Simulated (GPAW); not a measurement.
## Core-hole calculation of the O K edge in KClO3 (R3m)

What does one-electron theory with a core hole give for the O K edge of KClO3 (R3m)?

Calculated with GPAW 26.7.0; X-ray absorption from dipole matrix elements to empty bands, plane-wave PAW LDA.

### 1. The structure

It takes space group R3m (No. 160, trigonal). Conventional cell: a = 5.824 Å, b = 5.824 Å, c = 9.105 Å, α = 90.00°, β = 90.00°, γ = 120.00°. Nearest to K lie 9 O at 2.92 to 3.06 Å. Nearest to Cl lie 3 O at 1.51 Å. Nearest to O lie 1 Cl at 1.51 Å and 3 K at 2.92 to 3.06 Å. Farther neighbours and most contacts between anions are not listed.

As a file:

```
K Cl O
1.0
     2.91201    1.68125    3.03490
    -2.91201    1.68125    3.03490
     0.00000   -3.36250    3.03490
K Cl O
1 1 3
Direct
  0.98146 0.98146 0.98146
  0.48914 0.48914 0.48914
  0.41275 0.41275 0.82886
  0.41275 0.82886 0.41275
  0.82886 0.41275 0.41275
```

### 2. The field without a hole

A plain self-consistent run shows whether there is a gap, which decides the set-up of the core-hole run.

scf.py reads:

```python
import numpy as np
from ase import Atoms
from ase.parallel import parprint, paropen
from gpaw import GPAW, PW, FermiDirac, Mixer, MixerDif, setup_paths
from gpaw.test import gen
setup_paths.insert(0, '.')
gen('O', name='nch1s', xcname='LDA', corehole=(1, 0, 0), write_xml=True)
from gpaw.mpi import world
world.barrier()

atoms = Atoms('KClO3',
    cell=[[2.9120082, 1.68124872, 3.0349034],
     [-2.9120082, 1.68124872, 3.0349034],
     [0, -3.36249744, 3.0349034]],
    scaled_positions=[[0.981463, 0.981463, 0.981463],
     [0.489136, 0.489136, 0.489136],
     [0.412752, 0.412752, 0.828861],
     [0.412752, 0.828861, 0.412752],
     [0.828861, 0.412752, 0.412752]],
    pbc=True)
atoms.calc = calc = GPAW(legacy_gpaw=True, mode=PW(500), xc='LDA', setups={2: 'nch1s'},
    kpts={'size': (6, 6, 6), 'gamma': True}, occupations=FermiDirac(0.05),
    charge=0, mixer=Mixer(0.1, 5, 50), maxiter=150,
    convergence={'density': 0.0001}, txt='scf.txt')
energy = atoms.get_potential_energy() + calc.get_reference_energy()
ef = calc.get_fermi_level()
out = dict(energy=energy, fermi=ef, forces=atoms.get_forces().tolist())
parprint(f'all-electron energy {energy:.4f} eV, Fermi level {ef:.4f} eV')
ev = np.array([[calc.get_eigenvalues(k, s) for k in range(len(calc.get_ibz_k_points()))] for s in range(calc.get_number_of_spins())])
out['homo'], out['lumo'], out['counts'] = ev[ev < ef].max(), ev[ev > ef].min(), sorted(set((ev < ef).sum((0, 2)).tolist()))
out['filled'] = (ev[:, 0] < ef).sum(1).tolist()
import json
with paropen('out.json', 'w') as f:
    json.dump(out, f)
```

On the command line:

```
> OMP_NUM_THREADS=1 mpirun -n 4 gpaw python scf.py
```

Numbers of over 12 decimals in the logs are rounded to 6 here.

Output:

```text
Input parameters:
  convergence: {density: 0.0001}
  kpts: {gamma: True,
         size: (6, 6, 6)}
  maxiter: 150
  mixer: {backend: pulay,
          beta: 0.1,
          method: separate,
          nmaxold: 5,
          weight: 50}
  mode: {ecut: 500.0,
         name: pw}
  occupations: {fixmagmom: False,
                name: fermi-dirac,
                width: 0.05}
  setups: {2: nch1s}

Initialize ...

[... PAW data sets ...]

Reference energy: -34943.523824  # eV

Spin-paired calculation

[... convergence settings ...]
Symmetries present (total): 2
  [... symmetry matrices ...]

216 k-points: 6 x 6 x 6 Monkhorst-Pack grid + [1/12,1/12,1/12]
68 k-points in the irreducible part of the Brillouin zone
       k-points in crystal coordinates                weights
   0:     0.00000000    0.00000000    0.00000000          1/216
   1:     0.00000000    0.00000000    0.16666667          2/216
   2:     0.00000000    0.00000000    0.33333333          2/216
   3:     0.00000000    0.00000000    0.50000000          1/216
   4:     0.16666667   -0.16666667    0.00000000          2/216
   5:     0.16666667   -0.16666667    0.16666667          4/216
   6:     0.16666667   -0.16666667    0.33333333          4/216
   7:     0.16666667   -0.16666667    0.50000000          2/216
   8:     0.16666667    0.00000000   -0.33333333          4/216
   9:     0.16666667    0.00000000   -0.16666667          4/216
          ...
  67:     0.50000000    0.50000000    0.50000000          1/216

Wave functions: Plane wave expansion
  Cutoff energy: 500.000 eV
  Number of coefficients (min, max): 2253, 2291
  Pulay-stress correction: 0.000000 eV/Ang^3 (de/decut=0.000000)
  Using FFTW library
  Wavefunction extrapolation:
    Improved wavefunction reuse through dual PAW basis

Occupation numbers: Fermi-Dirac:
  width: 0.0500  # eV

Eigensolver
   Davidson(niter=2)

Densities:
  Coarse grid: 24*24*24 grid
  Fine grid: 48*48*48 grid
  Total Charge: 0.000000

Density mixing:
  Method: separate
  Backend: pulay
  Linear mixing parameter: 0.1
  old densities: 5
  Width of damping distribution: 1.1
  Damping of long wavelength oscillations: 50

[... Hamiltonian set-up ...]
Number of atoms: 5
Number of atomic orbitals: 21
Number of bands in calculation: 21
Number of valence electrons: 34
Bands to converge: occupied

... initialized

Initializing position-dependent things.

Density initialized from atomic densities
Creating initial wave functions:
  21 bands from LCAO basis set

           K

         O     O
           Cl
          O

Atomic positions and initial magnetic moments

Positions:
   0 K      0.000000   -0.000000    8.935936    ( 0.0000,  0.0000,  0.0000)
   1 Cl    -0.000000    0.000000    4.453442    ( 0.0000,  0.0000,  0.0000)
   2 O      0.000000   -1.399165    5.020838    ( 0.0000,  0.0000,  0.0000)
   3 O     -1.211713    0.699583    5.020838    ( 0.0000,  0.0000,  0.0000)
   4 O      1.211713    0.699583    5.020838    ( 0.0000,  0.0000,  0.0000)

Unit cell:
           periodic     x           y           z      points  spacing
  1. axis:    yes    2.912008    1.681249    3.034903    24     0.1838
  2. axis:    yes   -2.912008    1.681249    3.034903    24     0.1838
  3. axis:    yes    0.000000   -3.362497    3.034903    24     0.1838

  Lengths:   4.529573   4.529573   4.529573
  Angles:   80.015030  80.015030  80.015030

Effective grid spacing dv^(1/3) = 0.1861

iter:   1   -27.822491
iter:   2   -25.695670   -0.84  -0.92
iter:   3   -23.892141   -0.77  -1.05
iter:   4   -23.863022   -1.59  -1.40
iter:   5   -23.809950   -2.38  -1.71
iter:   6   -23.810131   -3.78  -2.43
iter:   7   -23.808885c  -3.68  -2.57
iter:   8   -23.808648c  -4.70  -2.87
iter:   9   -23.808816c  -4.58  -3.00
iter:  10   -23.808515c  -4.59  -2.99
iter:  11   -23.808506c  -5.78  -3.71
iter:  12   -23.808504c  -6.59  -3.92
iter:  13   -23.808502c  -6.76  -4.02c
iter:  14   -23.808502c  -7.66c -4.33c

Converged after 14 iterations.

Dipole moment: (0.000000, -0.000000, 6.314377) |e|*Ang

Energy contributions relative to reference atoms: (reference = -34943.523824)

Kinetic:         +1.845362
Potential:       +4.450695
External:        +0.000000
XC:             -29.547353
Entropy (-ST):   +0.000000
Local:           -0.557206
SIC:             +0.000000
--------------------------
Free energy:    -23.808502
Extrapolated:   -23.808502

Showing only first 2 kpts
 Kpt  Band  Eigenvalues  Occupancy
  0    15     -0.19087    2.00000
  0    16      0.11003    2.00000
  0    17      5.90504    0.00000
  0    18      7.19785    0.00000

  1    15     -0.09870    2.00000
  1    16      0.06188    2.00000
  1    17      6.17463    0.00000
  1    18      7.00803    0.00000

Fermi level: 2.91929

Gap: 5.045 eV
Transition (v -> c):
  (s=0, k=67, n=16, [0.50, 0.50, 0.50]) -> (s=0, k=67, n=17, [0.50, 0.50, 0.50])
No difference between direct/indirect transitions

Forces in eV/Ang:
  0 K     0.00000   -0.00000    0.12705
  1 Cl    0.00000    0.00000    0.11831
  2 O     0.00000    0.14882   -0.08110
  3 O     0.12888   -0.07441   -0.08110
  4 O    -0.12888   -0.07441   -0.08110
Scalar-relativistic atomic LDA calculation for O (Oxygen, Z=8)
Core hole in 1s state (1s occupation: 2.0)
300 radial gridpoints.
|------------------------------------------------|
|------------------------------------------------|
[... the atom generator's iteration count ...]

Energy contributions:
-------------------------
Kinetic:      +74.266897
XC:            -7.772280
Potential:   -141.018865
-------------------------
Total:        -74.524248

state      eigenvalue         ekin         rmax
-----------------------------------------------
1s^2.0 :   -18.772897    28.821965        0.130
2s^2.0 :    -0.872866     3.204810        0.874
2p^4.0 :    -0.337925     2.553337        0.813
-----------------------------------------------
(units: Bohr and Hartree)

Generating PAW setup
Kinetic energy of the core from tauc = 57.689706
Cutoffs:
rc(s)=1.300
rc(p)=1.130
rc(d)=1.170
rc(vbar)=1.300
rc(comp)=1.260
rc(nct)=1.300

Kinetic energy of the core states: 57.643930
Charge: 0.0
Core electrons: 2.0
Valence electrons: 6.0
Pseudo-core charge: 0.000776
Shape function alpha=6.299
Pseudo-electron charge 5.666261
state    eigenvalue         norm
--------------------------------
2s(2) :    -0.872866     1.079797
*s    :     0.127134
2p(4) :    -0.337925     0.876472
*p    :     0.662075
*d    :     0.000000
--------------------------------

Diagonalizing with gridspacing h=0.050

state   all-electron     PAW
-------------------------------
2s:      -0.872866    -0.873954
2p:      -0.337925    -0.341740
*d:                    0.050276
*f:                    0.077289
-------------------------------
all-electron energy -34967.3323 eV, Fermi level 2.9193 eV
```

Elapsed: 13 s, on 4 MPI ranks of Arm Neoverse V2, shared host; peak memory 0.21 GiB; 50 s of CPU time.

The mesh shows a gap of 5.04 eV, so the hole is first treated in a charged cell, without the excited electron.

### 3. Spectrum without a core hole, O atom 3

Without a hole the spectrum is the empty density of states of the right symmetry on the absorber, weighted by matrix elements. It needs only the small cell and serves as the baseline. The data set with a hole of occupation 0 only carries the core orbital.

The absorber has 1 Cl at 1.51 Å (terminal, site symmetry m).

xas.py reads:

```python
import numpy as np
from ase import Atoms
from ase.parallel import parprint, paropen
from gpaw import GPAW, PW, FermiDirac, Mixer, MixerDif, setup_paths
from gpaw.test import gen
setup_paths.insert(0, '.')
gen('O', name='nch1s', xcname='LDA', corehole=(1, 0, 0), write_xml=True)
from gpaw.mpi import world
world.barrier()

atoms = Atoms('KClO3',
    cell=[[2.9120082, 1.68124872, 3.0349034],
     [-2.9120082, 1.68124872, 3.0349034],
     [0, -3.36249744, 3.0349034]],
    scaled_positions=[[0.981463, 0.981463, 0.981463],
     [0.489136, 0.489136, 0.489136],
     [0.412752, 0.412752, 0.828861],
     [0.412752, 0.828861, 0.412752],
     [0.828861, 0.412752, 0.412752]],
    pbc=True)
atoms.calc = calc = GPAW(legacy_gpaw=True, mode=PW(500), xc='LDA', setups={2: 'nch1s'},
    kpts={'size': (6, 6, 6), 'gamma': True}, occupations=FermiDirac(0.02),
    charge=0, mixer=Mixer(0.1, 5, 50), maxiter=150,
    convergence={'density': 0.0001}, txt='scf.txt')
energy = atoms.get_potential_energy() + calc.get_reference_energy()
ef = calc.get_fermi_level()
out = dict(energy=energy, fermi=ef, forces=atoms.get_forces().tolist())
parprint(f'all-electron energy {energy:.4f} eV, Fermi level {ef:.4f} eV')
ev = np.array([[calc.get_eigenvalues(k, s) for k in range(len(calc.get_ibz_k_points()))] for s in range(calc.get_number_of_spins())])
out['homo'], out['lumo'], out['counts'] = ev[ev < ef].max(), ev[ev > ef].min(), sorted(set((ev < ef).sum((0, 2)).tolist()))
out['filled'] = (ev[:, 0] < ef).sum(1).tolist()

from ase.units import Ha
from gpaw.xas import dipole_matrix_elements
nb = int(calc.get_number_of_electrons() / 2) + 56
top, nb = nb, nb + 8 + nb // 12
nscf = calc.fixed_density(kpts={'size': (4, 4, 4), 'gamma': True}, nbands=nb,
    convergence={'bands': top, 'eigenstates': 1e-5}, maxiter=60, txt='nscf.txt')
cell = atoms.cell.array
ops = [cell.T @ U.T @ np.linalg.inv(cell.T) for U in nscf.wfs.kd.symmetry.op_scc]
filled = [17]  # bands filled in the ground state, by spin
E = np.arange(-25, 34, 0.1)
fwhm = np.interp(E, [4, 25], [0.9, 3.5])
Y, X, zero, highest = 0, 0, 1e9, 1e9
for spin in range(nscf.get_number_of_spins()):
    wfs = nscf.wfs
    A = dipole_matrix_elements(wfs.setups[2])
    eps = np.zeros((wfs.kd.nibzkpts, nb))
    d = np.zeros((3, A.shape[1], wfs.kd.nibzkpts, nb), complex)
    for kpt in wfs.kpt_u:
        if kpt.s == spin and 2 in kpt.P_ani:
            eps[kpt.k] = kpt.eps_n * Ha
            d[:, :, kpt.k] = (kpt.weight * wfs.nspins / 2) ** 0.5 * np.inner(A, kpt.P_ani[2])
    world.sum(eps)
    world.sum(d)
    T = np.einsum('amkn,bmkn->abkn', d, d.conj()).real
    T = sum(np.einsum('ai,ijkn,bj->abkn', R, T, R) for R in ops) / len(ops)
    empty = np.ones_like(eps, bool) & (np.arange(nb) >= filled[spin])
    zero, highest = min(zero, eps[empty].min()), min(highest, eps[:, top - 1].min())
    lines = [(eps, T, empty)] if spin == 0 else lines + [(eps, T, empty)]
for eps, T, empty in lines:
    f = np.einsum('aakn->akn', T).reshape(3, -1)
    x = eps.ravel() - zero
    w = np.interp(x, E, fwhm) / 2.35482
    g = np.exp(-0.5 * ((E[:, None] - x) / w) ** 2) / (w * (2 * np.pi) ** 0.5)
    Y = Y + (f * empty.ravel()) @ g.T
    X = X + (f * ~empty.ravel()) @ g.T
out.update(E=E.round(2).tolist(), xas=Y.tolist(), xes=X.tolist(), zero=zero, valid=highest - zero, nk=len(eps), nb=nb)
for i in range(0, len(E), 10):
    parprint(f'{E[i]:7.2f}', *(f'{v:10.3e}' for v in Y[:, i]))
import json
with paropen('out.json', 'w') as f:
    json.dump(out, f)
```

On the command line:

```
> OMP_NUM_THREADS=1 mpirun -n 4 gpaw python xas.py
```

Output:

```text
Input parameters:
  convergence: {density: 0.0001}
  kpts: {gamma: True,
         size: (6, 6, 6)}
  maxiter: 150
  mixer: {backend: pulay,
          beta: 0.1,
          method: separate,
          nmaxold: 5,
          weight: 50}
  mode: {ecut: 500.0,
         name: pw}
  occupations: {fixmagmom: False,
                name: fermi-dirac,
                width: 0.02}
  setups: {2: nch1s}

Initialize ...

[...]
*p    :     0.662075
*d    :     0.000000
--------------------------------

Diagonalizing with gridspacing h=0.050

state   all-electron     PAW
-------------------------------
2s:      -0.872866    -0.873954
2p:      -0.337925    -0.341740
*d:                    0.050276
*f:                    0.077289
-------------------------------
all-electron energy -34967.3323 eV, Fermi level 2.9193 eV
[...]
32.00  4.821e-05  4.858e-05  4.712e-05
  33.00  4.721e-05  4.523e-05  4.694e-05
[key lines of the parts left out:]
Converged after 14 iterations.
Dipole moment: (0.000000, -0.000000, 6.314377) |e|*Ang
Free energy:    -23.808502
Fermi level: 2.91929
```

Elapsed: 25 s, on 4 MPI ranks; peak memory 0.26 GiB; 1.7 min of CPU time.

The O K spectrum, O atom 3, no core hole (energy from the lowest empty level; intensity scaled to a mean of 1 over the first 20 eV; polarised curves are means over the symmetry-equivalent atoms):

```csv
E (eV),isotropic,ε ⊥ c,ε ∥ c
-2.0,0.00,0.00,0.00
-1.5,0.00,0.00,0.00
-1.0,0.00,0.00,0.01
-0.5,0.14,0.12,0.16
0.0,1.02,0.92,1.22
0.5,2.54,2.31,2.99
1.0,3.07,2.98,3.24
1.5,3.00,3.45,2.10
2.0,2.86,3.67,1.26
2.5,1.37,1.61,0.89
3.0,0.56,0.54,0.60
3.5,0.76,0.86,0.56
4.0,0.91,1.11,0.53
4.5,1.08,1.35,0.53
5.0,1.33,1.66,0.67
5.5,1.02,1.27,0.51
6.0,0.65,0.80,0.34
6.5,0.61,0.69,0.45
7.0,0.72,0.72,0.71
7.5,0.77,0.73,0.86
8.0,0.71,0.67,0.81
8.5,0.71,0.69,0.75
9.0,0.87,0.88,0.86
9.5,1.06,1.07,1.04
10.0,1.08,1.04,1.17
10.5,1.01,0.89,1.25
11.0,0.92,0.75,1.25
11.5,0.80,0.64,1.12
12.0,0.68,0.58,0.87
12.5,0.58,0.55,0.63
13.0,0.54,0.57,0.48
13.5,0.54,0.59,0.42
14.0,0.55,0.62,0.41
14.5,0.56,0.63,0.41
15.0,0.58,0.65,0.45
15.5,0.60,0.65,0.51
16.0,0.63,0.65,0.59
16.5,0.65,0.64,0.68
17.0,0.69,0.65,0.77
17.5,0.73,0.69,0.83
18.0,0.78,0.73,0.86
18.5,0.80,0.78,0.86
19.0,0.82,0.81,0.83
19.5,0.82,0.82,0.81
20.0,0.82,0.83,0.80
20.5,0.82,0.84,0.80
21.0,0.82,0.84,0.80
21.5,0.81,0.82,0.79
22.0,0.78,0.79,0.76
22.5,0.74,0.75,0.71
23.0,0.68,0.70,0.66
23.5,0.63,0.65,0.60
24.0,0.59,0.61,0.55
24.5,0.56,0.59,0.51
25.0,0.55,0.58,0.49
25.5,0.54,0.58,0.47
26.0,0.54,0.58,0.47
26.5,0.55,0.59,0.47
27.0,0.56,0.60,0.48
27.5,0.57,0.60,0.50
28.0,0.57,0.60,0.51
28.5,0.57,0.59,0.53
29.0,0.57,0.58,0.53
29.5,0.55,0.57,0.53
30.0,0.54,0.55,0.52
30.5,0.52,0.53,0.50
31.0,0.50,0.51,0.48
```

Main maxima below 24 eV (height): 1.0 eV (3.07), 1.7 eV (3.07), 5.0 eV (1.33), 7.5 eV (0.77), 9.8 eV (1.09) and 20.8 eV (0.83). A K edge sees empty p states on the absorber.

The same matrix elements for filled bands give the O K emission of O atom 3 (ground-state approximation; energy from the lowest empty level, largest value 1):

```
E (eV)  emission
-24.00      0.06
-23.25      0.02
-22.50      0.00
-21.75      0.00
-21.00      0.00
-20.25      0.00
-19.50      0.00
-18.75      0.00
-18.00      0.00
-17.25      0.00
-16.50      0.01
-15.75      0.04
-15.00      0.01
-14.25      0.00
-13.50      0.00
-12.75      0.03
-12.00      0.36
-11.25      0.46
-10.50      0.04
 -9.75      0.00
 -9.00      0.01
 -8.25      0.43
 -7.50      0.72
 -6.75      0.82
 -6.00      0.86
 -5.25      0.79
 -4.50      0.07
 -3.75      0.00
 -3.00      0.00
 -2.25      0.00
 -1.50      0.00
 -0.75      0.00
  0.00      0.00
  0.75      0.00
  1.50      0.00
  2.25      0.00
  3.00      0.00
```

Emission maxima: -23.8 eV (0.07), -11.6 eV (0.56), -7.8 eV (0.87), -6.4 eV (1.00) and -5.6 eV (0.98).

### 4. Supercell without a hole, the energy reference

The photon energy needs a difference of total energies, so the cell and mesh of the coming hole run are first run without a hole.

scf.py, as its differences from that of step 2:

```diff
@@ -10,14 +10,29 @@
 
-atoms = Atoms('KClO3',
-    cell=[[2.9120082, 1.68124872, 3.0349034],
-     [-2.9120082, 1.68124872, 3.0349034],
-     [0, -3.36249744, 3.0349034]],
+atoms = Atoms('K4Cl4O12',
+    cell=[[-5.8240164, -3.36249744, 3.0349034],
+     [5.8240164, -3.36249744, 3.0349034],
+     [0, 6.72499487, 3.0349034]],
     scaled_positions=[[0.981463, 0.981463, 0.981463],
+     [0.481463, 0.481463, 0.981463],
+     [0.481463, 0.981463, 0.481463],
+     [0.981463, 0.481463, 0.481463],
      [0.489136, 0.489136, 0.489136],
-     [0.412752, 0.412752, 0.828861],
-     [0.412752, 0.828861, 0.412752],
-     [0.828861, 0.412752, 0.412752]],
+     [0.989136, 0.989136, 0.489136],
+     [0.989136, 0.489136, 0.989136],
+     [0.489136, 0.989136, 0.989136],
+     [0.6208065, 0.6208065, 0.412752],
+     [0.1208065, 0.1208065, 0.412752],
+     [0.1208065, 0.6208065, 0.912752],
+     [0.6208065, 0.1208065, 0.912752],
+     [0.6208065, 0.412752, 0.6208065],
+     [0.1208065, 0.912752, 0.6208065],
+     [0.1208065, 0.412752, 0.1208065],
+     [0.6208065, 0.912752, 0.1208065],
+     [0.412752, 0.6208065, 0.6208065],
+     [0.912752, 0.1208065, 0.6208065],
+     [0.912752, 0.6208065, 0.1208065],
+     [0.412752, 0.1208065, 0.1208065]],
     pbc=True)
-atoms.calc = calc = GPAW(legacy_gpaw=True, mode=PW(500), xc='LDA', setups={2: 'nch1s'},
-    kpts={'size': (6, 6, 6), 'gamma': True}, occupations=FermiDirac(0.05),
+atoms.calc = calc = GPAW(legacy_gpaw=True, mode=PW(500), xc='LDA', setups={8: 'nch1s'},
+    kpts={'size': (2, 2, 2), 'gamma': True}, occupations=FermiDirac(0.02),
     charge=0, mixer=Mixer(0.1, 5, 50), maxiter=150,
```

On the command line:

```
> OMP_NUM_THREADS=1 mpirun -n 4 gpaw python scf.py
```

Output:

```text
Input parameters:
  convergence: {density: 0.0001}
  kpts: {gamma: True,
         size: (2, 2, 2)}
  maxiter: 150
  mixer: {backend: pulay,
          beta: 0.1,
          method: separate,
          nmaxold: 5,
          weight: 50}
  mode: {ecut: 500.0,
         name: pw}
  occupations: {fixmagmom: False,
                name: fermi-dirac,
                width: 0.02}
  setups: {8: nch1s}

Initialize ...

[...]
2s(2) :    -0.872866     1.079797
*s    :     0.127134
2p(4) :    -0.337925     0.876472
*p    :     0.662075
*d    :     0.000000
--------------------------------

Diagonalizing with gridspacing h=0.050

state   all-electron     PAW
-------------------------------
2s:      -0.872866    -0.873954
2p:      -0.337925    -0.341740
*d:                    0.050276
*f:                    0.077289
-------------------------------
all-electron energy -139869.3073 eV, Fermi level 2.9192 eV
[key lines of the parts left out:]
Converged after 14 iterations.
Dipole moment: (-0.000000, 0.000000, 31.712281) |e|*Ang
Free energy:    -95.211964
Fermi level: 2.91915
```

Run time: 30 s. Hardware: 4 MPI ranks; peak memory 0.3 GiB; 2 min of CPU time.

Reference energy: -139869.307 eV with the cores included.

(Part 1 of 3 ends here.)

[Banner, clock and machine lines of the logs are left out without a mark of their own.]

[Logs are printed without paths, hosts, clocks, repeated set-up lines and the standing remarks that a program may print on its own settings, such as how far it seeks lower states.]

[Hosts, paths, dates, database ids (printed as entryN), source tags and the programs' standing remarks are cut or masked in the printed files.]

[Lists of maxima count a maximum above −3 eV only where it reaches 4 % of the highest in the window and stands out from its surroundings by 2 % of it (1.5 % where it reaches 55 %); shoulders and weaker maxima are passed over, and of the rest the first, up to two pre-edge ones and the few strongest are named.]
